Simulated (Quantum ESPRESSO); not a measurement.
# Monolayer H-MoS2: surface electronic structure, part 8 of 10

How far below the vacuum do the levels of monolayer H-MoS2 lie, and where along the normal do they sit?

What experiments report for this system:
- Band energy, valence band maximum at K above that at Gamma: 0.16 eV (scanning tunnelling spectroscopy; monolayer grown on HOPG; 77 K; Difference of STS thresholds assigned to K and Gamma; monolayer on graphite). “Determination of band alignment in the single-layer MoS2/WSe2 heterojunction”, 2015, pmc:4518320.
- Spin–orbit splitting, valence band splitting at K: 144 meV (ARPES, EDC fit, hv=31 eV; MBE-grown epitaxial monolayer islands on graphene/Ir(111); 20 K; From a fit to the energy distribution curve at K; supported on graphene/Ir(111)). “Narrow photoluminescence peak of epitaxial MoS2 on graphene/Ir(111)”, 2018, arxiv:1809.01886.
- Work function, bare monolayer, from secondary electron cutoff: 4.5 eV (UPS secondary electron cutoff; CVD monolayer on sapphire, annealed in vacuum; CVD monolayer on sapphire, annealed at 300 °C; work function depends on doping and residual contamination). “Type‐I Energy Level Alignment at the PTCDA—Monolayer MoS2 Interface Promotes Resonance Energy Transfer and Luminescence Enhancement”, 2021, pmc:8224443.

Quantum ESPRESSO 7.5; DFT, PBE, plane waves, ultrasoft GBRV pseudopotentials, scalar-relativistic (the session's first sound run).

So far. Step 2 (The crystal that the slab is cut from: self-consistent …): At this level the gap is 0.96 eV on the k-mesh of the self-consistent run, which can miss the band edges.

### 9. Bands by layer (continued)

A(k,E), total over k along the path and E. Zero: valence-band maximum.

Ten even steps from '0' (0.02 eV⁻¹) to '9' (5.57 eV⁻¹), each cell a mean:
```
000000121000000001222233441000
232100002211111221122100013432
223443211379998423200122222122
001222456631113554445433322000
222112221000000011110000000222
000000000000000000000000000000
000000000000000000000000000000
000000000000000000000000000000
222000001222222210000000012222
000222343100000112211344210000
000023221223333223344311200000
002210221133533212333222242100
220012114443234343100011113122
211210022344444310222100001222
235433333200000232001122222332
332224431000000013532211112223
200012000000000000023212111012
222322221000000001100222221122
233221001221112221122100014432
000000000001110000000122220000
000000000000000000000000000000
000000000000000000000000000000
```
Columns: k along the path (Å⁻¹) from 0 to 3.14; rows upwards: E (eV) from -7.12 to 4.19.

A(k,E), top over k along the path and E. Zero: valence-band maximum.

Ten even steps from '0' (0.00 eV⁻¹) to '9' (1.73 eV⁻¹), each cell a mean:
```
000000121000000001222222330000
111000001211111221011000002211
222222101379998422100000000122
000111235531112454332100000000
000012221000000001100000000000
000000000000000000000000000000
000000000000000000000000000000
000000000000000000000000000000
000000001111111110000000011100
000111232100000011101233100000
000023221222222223233211200000
002210110122322111333222242100
221012102222122222100011113222
321210012221112210111100001323
235432232100000122000111122332
232223420000000002432111111222
200011000000000000023211110012
222211110000000001100233221122
223210001110001110011100013422
000000000001110000000122210000
000000000000000000000000000000
000000000000000000000000000000
```
Columns: k along the path (Å⁻¹) from 0 to 3.14; rows upwards: E (eV) from -7.12 to 4.19.

A(k,E), middle over k along the path and E. Zero: valence-band maximum.

Ten even steps from '0' (0.00 eV⁻¹) to '9' (1.31 eV⁻¹), each cell a mean:
```
100000110000000001121222331001
564100001100100111022100013665
225874211367776422211245665222
002455666531012566689999875200
553124431000000012221111111455
100000000000000000000000000001
000000000000000000000000000000
100000000000000000000000000011
565100001222222210000000134565
001454442000000013322344321000
000011100012221000254210100000
000000121122222223311000011000
100011114554335552100000001011
000110011268886310111000000100
122211223410001341000111111121
222223431000000013322211122222
100001000000000000011122211001
011112331000000012200000000000
111111002332113331122100001211
000000000012321000000111110000
000000000000000000000000000000
000000000000000000000000000000
```
Columns: k along the path (Å⁻¹) from 0 to 3.14; rows upwards: E (eV) from -7.12 to 4.19.

Peaks of A(k,E) at the labelled points: for each region the eleven nearest the zero at most, each over 6 % of that point's highest, and the highest may be left out; weight and spread sum the levels within three half widths or 0.3 eV, so near peaks share levels. Peaks of the spectral function, the first 40 of 79 rows:

| point | weight on | E (eV) | A (1/eV) | weight near the peak | rms spread of levels (eV) |
| --- | --- | --- | --- | --- | --- |
| K | total | -5.48 | 3.244 | 1 | 0 |
| K | total | -4.66 | 3.365 | 1 | 0 |
| K | total | -4.12 | 3.44 | 1 | 0 |
| K | total | -3.56 | 3.411 | 1 | 0 |
| K | total | -2.92 | 3.365 | 1 | 0 |
| K | total | -2.2 | 3.283 | 1 | 0 |
| K | total | 0 | 3.217 | 1 | 0 |
| K | total | 1.78 | 3.231 | 1 | 0 |
| K | total | 3.04 | 3.31 | 1 | 0 |
| K | total | 3.62 | 3.304 | 1 | 0 |
| K | top | -5.48 | 0.802 | 0.246 | 0 |
| K | top | -4.66 | 1.072 | 0.321 | 0 |
| K | top | -4.12 | 0.987 | 0.286 | 0 |
| K | top | -3.56 | 0.92 | 0.266 | 0 |
| K | top | -2.92 | 1.304 | 0.394 | 0 |
| K | top | -2.2 | 0.991 | 0.301 | 0 |
| K | top | 0 | 0.37 | 0.114 | 0 |
| K | top | 1.78 | 0.193 | 0.057 | 0 |
| K | top | 3.04 | 0.956 | 0.295 | 0 |
| K | top | 3.62 | 0.498 | 0.147 | 0 |
| K | middle | -5.48 | 0.346 | 0.107 | 0 |
| K | middle | -4.66 | 0.195 | 0.052 | 0 |
| K | middle | -4.12 | 0.487 | 0.141 | 0 |
| K | middle | -3.56 | 0.919 | 0.282 | 0 |
| K | middle | -2.2 | 0.374 | 0.114 | 0 |
| K | middle | 0 | 1.895 | 0.593 | 0 |
| K | middle | 1.78 | 1.581 | 0.492 | 0 |
| K | middle | 3.04 | 0.684 | 0.196 | 0 |
| K | middle | 3.62 | 1.595 | 0.493 | 0 |
| Γ | total | -5.68 | 3.181 | 1 | 0 |
| Γ | total | -2.58 | 6.467 | 2 | 0 |
| Γ | total | -1.86 | 3.678 | 1 | 0 |
| Γ | total | -1.44 | 6.566 | 2 | 0 |
| Γ | total | -0.08 | 3.254 | 1 | 0 |
| Γ | total | 2.84 | 7.323 | 4 | 0.119 |
| Γ | total | 3.08 | 7.359 | 4 | 0.119 |
| Γ | top | -5.68 | 0.685 | 0.215 | 0 |
| Γ | top | -2.58 | 0.812 | 0.246 | 0 |
| Γ | top | -1.86 | 1.074 | 0.31 | 0 |
| Γ | top | -1.46 | 1.308 | 0.393 | 0 |

States with weight above 0.08 nearest the zero at K of the zone, within the window kept, -5.9 to 4.2 eV (levels that the program groups as degenerate share a row):

| E (eV) | weight, total | weight, top | weight, middle |
| --- | --- | --- | --- |
| -5.49 | 1.00 | 0.25 | 0.11 |
| -4.65 | 1.00 | 0.32 | 0.05 |
| -4.12 | 1.00 | 0.29 | 0.14 |
| -3.56 | 1.00 | 0.27 | 0.28 |
| -2.92 | 1.00 | 0.39 | 0.02 |
| -2.21 | 1.00 | 0.30 | 0.11 |
| 0.00 | 1.00 | 0.11 | 0.59 |
| 1.78 | 1.00 | 0.06 | 0.49 |
| 3.04 | 1.00 | 0.29 | 0.20 |
| 3.62 | 1.00 | 0.15 | 0.49 |

States with weight above 0.08 nearest the zero at Γ of the zone, within the window kept, -5.9 to 4.2 eV (levels that the program groups as degenerate share a row):

| E (eV) | weight, total | weight, top | weight, middle |
| --- | --- | --- | --- |
| -5.69 | 1.00 | 0.21 | 0.36 |
| -2.58 | 2.00 | 0.25 | 0.91 |
| -1.86 | 1.00 | 0.31 | 0.05 |
| -1.45 | 2.00 | 0.39 | 0.34 |
| -0.08 | 1.00 | 0.23 | 0.20 |
| 2.84 | 2.00 | 0.57 | 0.27 |
| 3.08 | 2.00 | 0.68 | 0.44 |

States with weight above 0.08 nearest the zero at M of the zone, within the window kept, -5.9 to 4.2 eV (levels that the program groups as degenerate share a row):

```
E (eV)  weight, total  weight, top  weight, middle
 -5.85           1.00         0.29            0.14
 -4.87           1.00         0.34            0.05
 -4.11           1.00         0.24            0.31
 -3.16           1.00         0.21            0.14
 -1.93           1.00         0.33            0.08
 -0.91           1.00         0.33            0.08
 -0.64           1.00         0.18            0.33
  2.35           1.00         0.05            0.73
  2.85           1.00         0.11            0.48
  3.91           1.00         0.21            0.17
```

Wall times in the study that this comes from, which may hold more runs than are used here (Quantum ESPRESSO's pw.x, PBE, MoS2, 3 atoms, cutoff 544.2 eV), all on 8 MPI ranks of Arm Neoverse N1, shared host:

| run | k-mesh | wall time |
| --- | --- | --- |
| SCF | 12×12×1 | 24 s |
| bands at fixed density | – | 20 s |

Each time is that of one step. Some steps read the files of earlier runs, which need not all be listed here.

(Part 8 of 10 ends here.)

[Logs are printed without paths, hosts, clocks, repeated set-up lines and the standing remarks that a program may print on its own settings, such as how far it seeks lower states.]

[Hosts, paths, dates, database ids (printed as entryN), source tags and the programs' standing remarks are cut or masked in the printed files.]

[Maps of the electrostatic potential energy from the unnamed code leave out the sawtooth potential of an applied field or a dipole correction, so their vacuum need not be flat; work functions include it.]
